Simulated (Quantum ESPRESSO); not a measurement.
# Monolayer P, strain +4 %: surface electronic structure, part 3 of 5

How far below the vacuum do the levels of monolayer P, strain +4 % lie, and where along the normal do they sit?

Quantum ESPRESSO 7.5; DFT, PBEsol, plane waves, ultrasoft GBRV pseudopotentials, scalar-relativistic.

So far: The starting structure; Relaxation; Self-consistent run; Planar potential and vacuum level.

## Step 5: Projected DOS and spectra

projwfc.x splits the states by atom and shell, which the spectra need, since each shell has its own cross section.

projwfc.in reads:

```
&projwfc
  prefix = 'pes'
  outdir = './tmp'
  filpdos = 'pes'
  ngauss = 0
  degauss = 0.00882
  DeltaE = 0.05
  Emin = -31.21
  Emax = 10.79
/
```

The run is started by

```
$ OMP_NUM_THREADS=1 mpirun -n 4 projwfc.x -in projwfc.in > projwfc.out
```

Output:

```text
[banner, memory and clock lines left out]
Program PROJWFC v.7.5 starts

          URL

     ./tmp/pes.save/

     IMPORTANT: XC functional enforced from input :
     Exchange-correlation= PBESOL
                           (   1   4  10   8   0   0   0)
     Any further DFT definition will be discarded
     Please, verify this is what you really want

     negative rho (up, down):  2.905E-04 0.000E+00

     Gaussian broadening (read from input): ngauss,degauss=   0    0.008820

     Calling projwave ....
     one sub-group per band group will be used

     linear algebra parallelized on   4 procs

  Problem Sizes
  natomwfc =           16
  nx       =            8
  nbnd     =           18
  nkstot   =           20
  npwx     =         1988
  nkb      =           72

     Atomic states used for projection
     (read from pseudopotential files):

     state #   1: atom   1 (P  ), wfc  1 (l=0 m= 1)
     state #   2: atom   1 (P  ), wfc  2 (l=1 m= 1)
     state #   3: atom   1 (P  ), wfc  2 (l=1 m= 2)
     state #   4: atom   1 (P  ), wfc  2 (l=1 m= 3)
     state #   5: atom   2 (P  ), wfc  1 (l=0 m= 1)
     state #   6: atom   2 (P  ), wfc  2 (l=1 m= 1)
     state #   7: atom   2 (P  ), wfc  2 (l=1 m= 2)
     state #   8: atom   2 (P  ), wfc  2 (l=1 m= 3)
     state #   9: atom   3 (P  ), wfc  1 (l=0 m= 1)
     state #  10: atom   3 (P  ), wfc  2 (l=1 m= 1)
     state #  11: atom   3 (P  ), wfc  2 (l=1 m= 2)
     state #  12: atom   3 (P  ), wfc  2 (l=1 m= 3)
     state #  13: atom   4 (P  ), wfc  1 (l=0 m= 1)
     state #  14: atom   4 (P  ), wfc  2 (l=1 m= 1)
     state #  15: atom   4 (P  ), wfc  2 (l=1 m= 2)
     state #  16: atom   4 (P  ), wfc  2 (l=1 m= 3)

 k =   0.0000000000  0.0000000000  0.0000000000
==== e(   1) =   -16.45389 eV ====
     psi = 0.222*[#   1]+0.222*[#   5]+0.222*[#   9]+0.222*[#  13]+0.023*[#   2]
          +0.023*[#   6]+0.023*[#  10]+0.023*[#  14]+0.005*[#   3]+0.005*[#   7]
          +0.005*[#  11]+0.005*[#  15]
    |psi|^2 = 0.998
==== e(   2) =   -13.79746 eV ====
     psi = 0.196*[#   1]+0.196*[#   5]+0.196*[#   9]+0.196*[#  13]+0.036*[#   3]
          +0.036*[#   7]+0.036*[#  11]+0.036*[#  15]+0.017*[#   2]+0.017*[#   6]
          +0.017*[#  10]+0.017*[#  14]
    |psi|^2 = 0.994
==== e(   3) =   -10.86171 eV ====
     psi = 0.169*[#   1]+0.169*[#   5]+0.169*[#   9]+0.169*[#  13]+0.047*[#   3]
          +0.047*[#   7]+0.047*[#  11]+0.047*[#  15]+0.032*[#   2]+0.032*[#   6]
          +0.032*[#  10]+0.032*[#  14]
    |psi|^2 = 0.993
==== e(   4) =    -7.14795 eV ====
     psi = 0.181*[#   2]+0.181*[#   6]+0.181*[#  10]+0.181*[#  14]+0.053*[#   3]
          +0.053*[#   7]+0.053*[#  11]+0.053*[#  15]+0.011*[#   1]+0.011*[#   5]
          +0.011*[#   9]+0.011*[#  13]
    |psi|^2 = 0.975
==== e(   5) =    -6.17990 eV ====
     psi = 0.180*[#   1]+0.180*[#   5]+0.180*[#   9]+0.180*[#  13]+0.043*[#   3]
          +0.043*[#   7]+0.043*[#  11]+0.043*[#  15]+0.026*[#   2]+0.026*[#   6]
          +0.026*[#  10]+0.026*[#  14]
    |psi|^2 = 0.996
==== e(   6) =    -6.00567 eV ====
     psi = 0.156*[#   3]+0.156*[#   7]+0.156*[#  11]+0.156*[#  15]+0.082*[#   2]
          +0.082*[#   6]+0.082*[#  10]+0.082*[#  14]+0.007*[#   1]+0.007*[#   5]
          +0.007*[#   9]+0.007*[#  13]
    |psi|^2 = 0.978
==== e(   7) =    -5.52173 eV ====
     psi = 0.245*[#   4]+0.245*[#   8]+0.245*[#  12]+0.245*[#  16]
    |psi|^2 = 0.982
==== e(   8) =    -3.79182 eV ====
     psi = 0.241*[#   4]+0.241*[#   8]+0.241*[#  12]+0.241*[#  16]
    |psi|^2 = 0.965
==== e(   9) =    -3.06141 eV ====
     psi = 0.185*[#   3]+0.185*[#   7]+0.185*[#  11]+0.185*[#  15]+0.042*[#   2]
          +0.042*[#   6]+0.042*[#  10]+0.042*[#  14]+0.017*[#   1]+0.017*[#   5]
          +0.017*[#   9]+0.017*[#  13]
    |psi|^2 = 0.977
==== e(  10) =    -1.61802 eV ====
     psi = 0.199*[#   2]+0.199*[#   6]+0.199*[#  10]+0.199*[#  14]+0.028*[#   3]
          +0.028*[#   7]+0.028*[#  11]+0.028*[#  15]+0.011*[#   1]+0.011*[#   5]
          +0.011*[#   9]+0.011*[#  13]
    |psi|^2 = 0.953
==== e(  11) =    -0.69361 eV ====
     psi = 0.112*[#   3]+0.112*[#   7]+0.112*[#  11]+0.112*[#  15]+0.054*[#   1]
          +0.054*[#   5]+0.054*[#   9]+0.054*[#  13]+0.016*[#   2]+0.016*[#   6]
          +0.016*[#  10]+0.016*[#  14]
    |psi|^2 = 0.727
==== e(  12) =    -0.49441 eV ====
     psi = 0.140*[#   2]+0.140*[#   6]+0.140*[#  10]+0.140*[#  14]+0.052*[#   3]
          +0.052*[#   7]+0.052*[#  11]+0.052*[#  15]+0.039*[#   1]+0.039*[#   5]
          +0.039*[#   9]+0.039*[#  13]
    |psi|^2 = 0.927
==== e(  13) =     0.27291 eV ====
     psi = 0.176*[#   3]+0.176*[#   7]+0.176*[#  11]+0.176*[#  15]+0.043*[#   1]
          +0.043*[#   5]+0.043*[#   9]+0.043*[#  13]
    |psi|^2 = 0.879
==== e(  14) =     1.19987 eV ====
     psi = 0.241*[#   4]+0.241*[#   8]+0.241*[#  12]+0.241*[#  16]
    |psi|^2 = 0.962
==== e(  15) =     2.91987 eV ====
     psi = 0.002*[#   3]+0.002*[#   7]+0.002*[#  11]+0.002*[#  15]
    |psi|^2 = 0.008
==== e(  16) =     2.95041 eV ====
     psi = 0.002*[#   3]+0.002*[#   7]+0.002*[#  11]+0.002*[#  15]
    |psi|^2 = 0.012
[...]
psi = 0.002*[#   3]+0.002*[#   7]+0.002*[#  11]+0.002*[#  15]
[...]
psi = 0.243*[#   4]+0.243*[#   8]+0.243*[#  12]+0.243*[#  16]
[...]
k =   0.0000000000  0.1650622615  0.0000000000
[...]
psi = 0.212*[#   1]+0.212*[#   5]+0.212*[#   9]+0.212*[#  13]+0.022*[#   2]
          +0.022*[#   6]+0.022*[#  10]+0.022*[#  14]+0.011*[#   4]+0.011*[#   8]
          +0.011*[#  12]+0.011*[#  16]+0.004*[#   3]+0.004*[#   7]+0.004*[#  11]
          +0.004*[#  15]
[...]
psi = 0.190*[#   1]+0.190*[#   5]+0.190*[#   9]+0.190*[#  13]+0.034*[#   3]
          +0.034*[#   7]+0.034*[#  11]+0.034*[#  15]+0.016*[#   2]+0.016*[#   6]
          +0.016*[#  10]+0.016*[#  14]+0.008*[#   4]+0.008*[#   8]+0.008*[#  12]
          +0.008*[#  16]
[...]
psi = 0.175*[#   1]+0.175*[#   5]+0.175*[#   9]+0.175*[#  13]+0.037*[#   3]
          +0.037*[#   7]+0.037*[#  11]+0.037*[#  15]+0.031*[#   2]+0.031*[#   6]
          +0.031*[#  10]+0.031*[#  14]+0.006*[#   4]+0.006*[#   8]+0.006*[#  12]
          +0.006*[#  16]
[...]
psi = 0.179*[#   2]+0.179*[#   6]+0.179*[#  10]+0.179*[#  14]+0.054*[#   3]
[...]
+0.003*[#  16]
[...]
psi = 0.180*[#   1]+0.180*[#   5]+0.180*[#   9]+0.180*[#  13]+0.032*[#   4]
[...]
+0.015*[#  15]
[...]
+0.001*[#  10]+0.001*[#  14]
[...]
+0.007*[#   9]+0.007*[#  13]
[...]
+0.005*[#  14]
[...]
+0.002*[#  16]
[...]
+0.010*[#  11]+0.010*[#  15]
[...]
+0.038*[#   9]+0.038*[#  13]
[...]
+0.007*[#  11]+0.007*[#  15]
[...]
+0.002*[#  14]
[...]
+0.040*[#   9]+0.040*[#  13]
[...]
psi = 0.001*[#   3]+0.001*[#   7]+0.001*[#  11]+0.001*[#  15]
[...]
+0.004*[#   5]+0.004*[#   9]+0.004*[#  13]
[...]
k =   0.0000000000  0.3301245229  0.0000000000
[...]
+0.003*[#  15]
[...]
+0.013*[#  14]
[...]
+0.015*[#  15]
[...]
+0.003*[#  13]
[...]
+0.004*[#  13]
[...]
+0.017*[#  14]
[...]
+0.024*[#  16]
[...]
+0.002*[#  16]
[...]
psi = 0.001*[#   3]+0.001*[#   7]+0.001*[#  11]+0.001*[#  15]
[...]
+0.002*[#   7]+0.002*[#  11]+0.002*[#  15]
[...]
k =   0.0000000000  0.4951867844  0.0000000000
[...]
+0.001*[#  12]+0.001*[#  15]+0.001*[#  16]
[...]
+0.002*[#   7]+0.002*[#  11]+0.002*[#  15]
[...]
k =   0.0000000000 -0.6602490458  0.0000000000
[...]
+0.002*[#   5]+0.002*[#   9]+0.002*[#  13]
[...]
+0.002*[#   5]+0.002*[#   9]+0.002*[#  13]
[...]
k =   0.1666666667  0.0000000000  0.0000000000
[...]
psi = 0.245*[#   4]+0.245*[#   8]+0.245*[#  12]+0.245*[#  16]
[...]
psi = 0.242*[#   4]+0.242*[#   8]+0.242*[#  12]+0.242*[#  16]
[...]
+0.058*[#   5]+0.058*[#   9]+0.058*[#  13]
[...]
psi = 0.238*[#   4]+0.238*[#   8]+0.238*[#  12]+0.238*[#  16]
[...]
psi = 0.002*[#   3]+0.002*[#   7]+0.002*[#  11]+0.002*[#  15]
[...]
psi = 0.219*[#   4]+0.219*[#   8]+0.219*[#  12]+0.219*[#  16]
[...]
k =   0.1666666667  0.1650622615  0.0000000000
[...]
+0.002*[#   6]+0.002*[#  10]+0.002*[#  14]
[...]
k =   0.1666666667  0.3301245229  0.0000000000
[...]
k =   0.1666666667  0.4951867844  0.0000000000
[...]
k =   0.1666666667 -0.6602490458  0.0000000000
[...]
k =   0.3333333333  0.0000000000  0.0000000000
[...]
psi = 0.245*[#   4]+0.245*[#   8]+0.245*[#  12]+0.245*[#  16]
[...]
psi = 0.243*[#   4]+0.243*[#   8]+0.243*[#  12]+0.243*[#  16]
[...]
psi = 0.233*[#   4]+0.233*[#   8]+0.233*[#  12]+0.233*[#  16]
[...]
psi = 0.220*[#   4]+0.220*[#   8]+0.220*[#  12]+0.220*[#  16]
[...]
psi = 0.002*[#   3]+0.002*[#   7]+0.002*[#  11]+0.002*[#  15]
[...]
k =   0.3333333333  0.1650622615  0.0000000000
[...]
psi = 0.002*[#   3]+0.002*[#   7]+0.002*[#  11]+0.002*[#  15]
[...]
k =   0.3333333333  0.3301245229  0.0000000000
[...]
psi = 0.003*[#   2]+0.003*[#   6]+0.003*[#  10]+0.003*[#  14]
[...]
k =   0.3333333333  0.4951867844  0.0000000000
[...]
k =   0.3333333333 -0.6602490458  0.0000000000
[...]
k =  -0.5000000000  0.0000000000  0.0000000000
[...]
psi = 0.244*[#   4]+0.244*[#   8]+0.244*[#  12]+0.244*[#  16]
[...]
psi = 0.244*[#   4]+0.244*[#   8]+0.244*[#  12]+0.244*[#  16]
[...]
psi = 0.228*[#   4]+0.228*[#   8]+0.228*[#  12]+0.228*[#  16]
[...]
psi = 0.228*[#   4]+0.228*[#   8]+0.228*[#  12]+0.228*[#  16]
[...]
k =  -0.5000000000  0.1650622615  0.0000000000
[...]
k =  -0.5000000000  0.3301245229  0.0000000000
[...]
k =  -0.5000000000  0.4951867844  0.0000000000
[...]
+0.012*[#  10]+0.012*[#  14]
[...]
+0.012*[#  10]+0.012*[#  14]
[...]
k =  -0.5000000000 -0.6602490458  0.0000000000
[...]
+0.021*[#  10]+0.021*[#  14]
[...]
+0.021*[#  10]+0.021*[#  14]
[...]
+0.069*[#  10]+0.069*[#  14]
[...]
+0.069*[#  10]+0.069*[#  14]
[...]
+0.022*[#  16]
[...]
+0.022*[#  16]
[...]
==== e(  11) =     0.78386 eV ====
     psi = 0.139*[#   2]+0.139*[#   6]+0.139*[#  10]+0.139*[#  14]+0.032*[#   1]
[...]
+0.005*[#  15]
    |psi|^2 = 0.755
==== e(  12) =     0.78386 eV ====
     psi = 0.139*[#   2]+0.139*[#   6]+0.139*[#  10]+0.139*[#  14]+0.032*[#   1]
[...]
+0.005*[#  15]
    |psi|^2 = 0.755
==== e(  13) =     2.25798 eV ====
     psi = 0.118*[#   3]+0.118*[#   7]+0.118*[#  11]+0.118*[#  15]+0.092*[#   4]
[...]
+0.006*[#   9]+0.006*[#  13]
    |psi|^2 = 0.864
==== e(  14) =     2.25798 eV ====
     psi = 0.118*[#   3]+0.118*[#   7]+0.118*[#  11]+0.118*[#  15]+0.092*[#   4]
[...]
+0.006*[#   9]+0.006*[#  13]
    |psi|^2 = 0.864
==== e(  15) =     3.79352 eV ====
     psi = 0.055*[#   4]+0.055*[#   8]+0.055*[#  12]+0.055*[#  16]+0.037*[#   3]
          +0.037*[#   7]+0.037*[#  11]+0.037*[#  15]+0.005*[#   1]+0.005*[#   5]
          +0.005*[#   9]+0.005*[#  13]+0.001*[#   2]+0.001*[#   6]+0.001*[#  10]
          +0.001*[#  14]
    |psi|^2 = 0.391
==== e(  16) =     3.79352 eV ====
     psi = 0.055*[#   4]+0.055*[#   8]+0.055*[#  12]+0.055*[#  16]+0.037*[#   3]
          +0.037*[#   7]+0.037*[#  11]+0.037*[#  15]+0.005*[#   1]+0.005*[#   5]
          +0.005*[#   9]+0.005*[#  13]+0.001*[#   2]+0.001*[#   6]+0.001*[#  10]
          +0.001*[#  14]
    |psi|^2 = 0.391
==== e(  17) =     4.71221 eV ====
     psi = 0.043*[#   2]+0.043*[#   6]+0.043*[#  10]+0.043*[#  14]+0.005*[#   3]
          +0.005*[#   7]+0.005*[#  11]+0.005*[#  15]+0.001*[#   4]+0.001*[#   8]
          +0.001*[#  12]+0.001*[#  16]+0.001*[#   1]+0.001*[#   5]+0.001*[#   9]
          +0.001*[#  13]
    |psi|^2 = 0.200
==== e(  18) =     4.71221 eV ====
     psi = 0.043*[#   2]+0.043*[#   6]+0.043*[#  10]+0.043*[#  14]+0.005*[#   3]
          +0.005*[#   7]+0.005*[#  11]+0.005*[#  15]+0.001*[#   4]+0.001*[#   8]
          +0.001*[#  12]+0.001*[#  16]+0.001*[#   1]+0.001*[#   5]+0.001*[#   9]
          +0.001*[#  13]
    |psi|^2 = 0.200

Lowdin Charges:

     Atom #   1: total charge =   4.9201, s =  1.6423,
     Atom #   1: total charge =   4.9201, p =  3.2778, pz=  1.2083, px=  1.1089, py=  0.9606,
     Atom #   2: total charge =   4.9201, s =  1.6423,
     Atom #   2: total charge =   4.9201, p =  3.2778, pz=  1.2083, px=  1.1089, py=  0.9606,
     Atom #   3: total charge =   4.9201, s =  1.6423,
     Atom #   3: total charge =   4.9201, p =  3.2778, pz=  1.2083, px=  1.1089, py=  0.9606,
     Atom #   4: total charge =   4.9201, s =  1.6423,
     Atom #   4: total charge =   4.9201, p =  3.2778, pz=  1.2083, px=  1.1089, py=  0.9606,
     Spilling Parameter:   0.0160
```

Run time: 1.8 s. Hardware: 4 MPI ranks of Intel Xeon at 2.70GHz, shared host; 5.4 s of CPU time.

This step gave:

```yaml
zero_of_energy: valence-band maximum
gap_from_the_dos_mesh: 0.924 eV
share_of_occupied_states_in_no_projected_shell: 0.0155 of the occupied states in the window
```

The DOS has structure finer than the step of the table below, so its rows give means over 0.5 eV, whole bins alone (the curve runs from -15.2 to 4.93 eV). Peaks (eV: height): total -4.97: 4.11, -3.27: 4.28, -1.37: 3.84, 2.13: 4.86, 2.73: 5.42, 3.53: 3.42, 4.53: 4.28; P 3p -5.57: 2.69, -4.97: 3.61, -3.27: 3.67, -1.37: 3.28, 2.13: 3.58, 2.73: 4.32, 4.53: 2.75; P 3s -14.57: 0.854, -14.07: 1.17, -13.57: 1.01, -12.87: 1.19, -12.27: 1.95, -9.77: 1.30, -9.27: 1.60.

DOS against E, zero at the valence-band maximum; means over each step; values in states/eV/cell:

```
E (eV)    total     P 3p     P 3s
 -14.5    0.788    0.135    0.651
 -14.0    0.906    0.203    0.702
 -13.5     1.05    0.262    0.780
 -13.0     1.23    0.308    0.914
 -12.5     1.29    0.320    0.963
 -12.0     1.68    0.403     1.27
 -11.5    0.693    0.183    0.506
 -11.0    0.227   0.0659    0.160
 -10.5    0.414    0.147    0.264
 -10.0    0.842    0.301    0.532
  -9.5     1.77    0.650     1.10
  -9.0     1.21    0.469    0.732
  -8.5     1.00    0.418    0.570
  -8.0    0.665    0.273    0.384
  -7.5    0.712    0.338    0.364
  -7.0    0.233    0.109    0.121
  -6.5    0.539    0.260    0.272
  -6.0    0.725    0.558    0.155
  -5.5     2.10     1.98   0.0879
  -5.0     2.94     2.65    0.228
  -4.5     1.68     1.40    0.256
  -4.0     1.99     1.65    0.297
  -3.5     2.28     1.97    0.263
  -3.0     3.06     2.72    0.284
  -2.5     1.54     1.38    0.121
  -2.0     1.24     1.04    0.170
  -1.5     3.36     2.84    0.433
  -1.0     2.65     2.27    0.312
  -0.5    0.793    0.682   0.0864
   0.0    0.240    0.214   0.0180
   0.5  0.00528  0.00293  0.00104
   1.0    0.887    0.593    0.161
   1.5     2.05     1.46    0.347
   2.0     3.85     2.88    0.482
   2.5     3.44     2.56    0.359
   3.0     3.54     2.77    0.273
   3.5     2.52     1.88    0.139
   4.0     1.70     1.29    0.138
   4.5     2.65     1.55    0.123
```

This run's widths, added to any smearing of the DOS itself: Gaussian 0.2 eV, Lorentzian 0.2 eV. Table of intensity by binding energy, zero at the valence-band maximum; values in % of the maximum within 13 eV:

```
binding energy (eV)  21.2 eV  60 eV  150 eV  1486.7 eV  8047.8 eV
               -1.0     1.35   1.37    1.37      0.928      0.541
               -0.5     2.47   2.47    2.47       1.61      0.901
                0.0     11.1   10.8    10.8       6.55       3.30
                0.5     28.0   27.7    27.7       17.7       9.60
                1.0     76.9   76.3    76.3       49.4       27.3
                1.5     95.6   95.9    95.9       63.6       36.3
                2.0     43.7   44.1    44.1       29.8       17.4
                2.5     50.8   49.0    49.0       29.2       14.2
                3.0     89.4   86.5    86.5       52.1       25.9
                3.5     70.0   69.2    69.2       44.2       23.9
                4.0     60.5   61.8    61.8       42.9       25.8
                4.5     54.1   55.3    55.3       38.5       23.3
                5.0     91.6   88.2    88.2       52.3       25.3
                5.5     69.2   64.9    64.9       35.3       14.6
                6.0     23.3   24.8    24.8       18.9       12.6
                6.5     12.3   17.3    17.2       19.8       17.3
                7.0     7.26   10.6    10.6       12.7       11.3
                7.5     14.8   23.2    23.1       29.5       27.0
                8.0     13.8   23.6    23.4       32.0       30.2
                8.5     19.2   33.3    33.1       45.6       43.0
                9.0     21.6   38.9    38.6       54.8       52.2
                9.5     27.2   50.9    50.6       73.6       70.8
               10.0     14.0   27.1    26.9       39.6       38.2
               10.5     7.44   15.2    15.1       22.4       21.7
               11.0     3.58   11.3    11.2       17.5       17.2
               11.5        -   24.1    23.9       38.6       38.4
               12.0        -   49.7    49.3       81.8       82.0
               12.5        -   40.7    40.4       66.6       66.6
               13.0        -   39.4    39.0       64.2       64.2
               13.5        -   33.6    33.3       55.0       55.0
               14.0        -   29.7    29.4       49.6       49.9
               14.5        -   24.9    24.6       43.2       44.0
               15.0        -   6.95    6.89       12.2       12.4
```

Maxima picked by a test of local sharpness, so broad peaks and shoulders can be missing; peaks within 0.45 eV of a curve's cut are left out. Valence peaks, by row, the first 40 of 65 rows:

```csv
photon energy (eV),binding energy (eV),height (% of the maximum within 13 eV),main shell,its share (%)
21.2,9.296,31.25,P 3p,75.75
21.2,8.346,21.81,P 3p,80.59
21.2,7.396,16.45,P 3p,84.69
21.2,6.196,21.61,P 3p,91.01
21.2,5.546,70.2,P 3p,98.87
21.2,4.946,95.5,P 3p,98.19
21.2,3.846,63.89,P 3p,97.14
21.2,3.196,99.11,P 3p,97.8
21.2,1.396,100,P 3p,97.29
60,14.55,25.17,P 3s,82.86
60,14.15,33.6,P 3s,78.68
60,13.55,34.12,P 3s,76
60,12.95,40.16,P 3s,75.63
60,12.25,61.24,P 3s,75.57
60,9.296,58.96,P 3s,64.12
60,8.346,36.82,P 3s,57.37
60,7.396,25.01,P 3s,50.31
60,6.246,27.41,P 3p,62.49
60,5.546,65.75,P 3p,93.95
60,4.946,92.03,P 3p,90.66
60,3.896,64.51,P 3p,85.38
60,3.246,97.24,P 3p,88.41
60,1.396,100,P 3p,86.56
150,14.55,24.94,P 3s,82.67
150,14.15,33.31,P 3s,78.45
150,13.55,33.84,P 3s,75.76
150,12.95,39.83,P 3s,75.38
150,12.25,60.74,P 3s,75.32
150,9.296,58.56,P 3s,63.82
150,8.346,36.6,P 3s,57.05
150,7.396,24.89,P 3p,50.03
150,6.246,27.32,P 3p,62.8
150,5.546,65.81,P 3p,94.02
150,4.946,92.09,P 3p,90.78
150,3.896,64.5,P 3p,85.55
150,3.246,97.27,P 3p,88.54
150,1.396,100,P 3p,86.71
1487,14.55,43.97,P 3s,95.6
1487,14.15,56.49,P 3s,94.31
1487,13.55,55.94,P 3s,93.43
```

The intensity has structure finer than the step of the table below, so its rows give means over 1 eV, whole bins alone (the curve runs from -15.2 to 1.43 eV). Peaks (eV: height): P K-beta -3.2: 100.0, -1.4: 96.0; P K-beta, E along x -3.2: 117, -1.4: 96.2; P K-beta, E along y -9.6: 30.7, -5.0: 108; P K-beta, E along z -1.3: 157; P L2,3 -12.2: 99.8, -9.4: 83.8, -1.4: 31.6.

Shapes are the site's partial DOS without matrix elements, which overweights lines from ligand s bands. The intensity by emission energy less the core level's binding energy, zero at the valence-band maximum; means over each step; values in % of the unpolarised maximum:

```csv
emission energy less the core level's binding energy (eV),P K-beta,"P K-beta, E along x","P K-beta, E along y","P K-beta, E along z","P L2,3"
-14,9.51,9.94,9.50,9.10,59.8
-13,13.6,14.5,15.5,10.8,73.3
-12,14.7,13.8,18.5,11.8,84.8
-11,9.78,7.94,14.1,7.28,28.4
-10,17.4,14.9,25.0,12.2,52.1
-9,22.7,23.5,24.7,19.9,66.6
-8,18.3,19.1,18.2,17.6,37.1
-7,18.5,19.1,17.4,18.9,20.8
-6,47.6,47.3,57.4,38.0,14.9
-5,87.1,83.7,104,73.8,17.0
-4,84.7,87.1,88.7,78.2,23.6
-3,94.4,109,80.4,94.2,21.1
-2,82.5,83.6,49.7,114,19.9
-1,79.7,79.6,24.9,135,23.7
0,24.5,22.5,6.11,44.8,3.42
```

(Part 3 of 5 ends here.)

[Logs are printed without paths, hosts, clocks, repeated set-up lines and the standing remarks that a program may print on its own settings, such as how far it seeks lower states.]

[Hosts, paths, dates, database ids (printed as entryN), source tags and the programs' standing remarks are cut or masked in the printed files.]

[Maps of the electrostatic potential energy from the unnamed code leave out the sawtooth potential of an applied field or a dipole correction, so their vacuum need not be flat; work functions include it.]
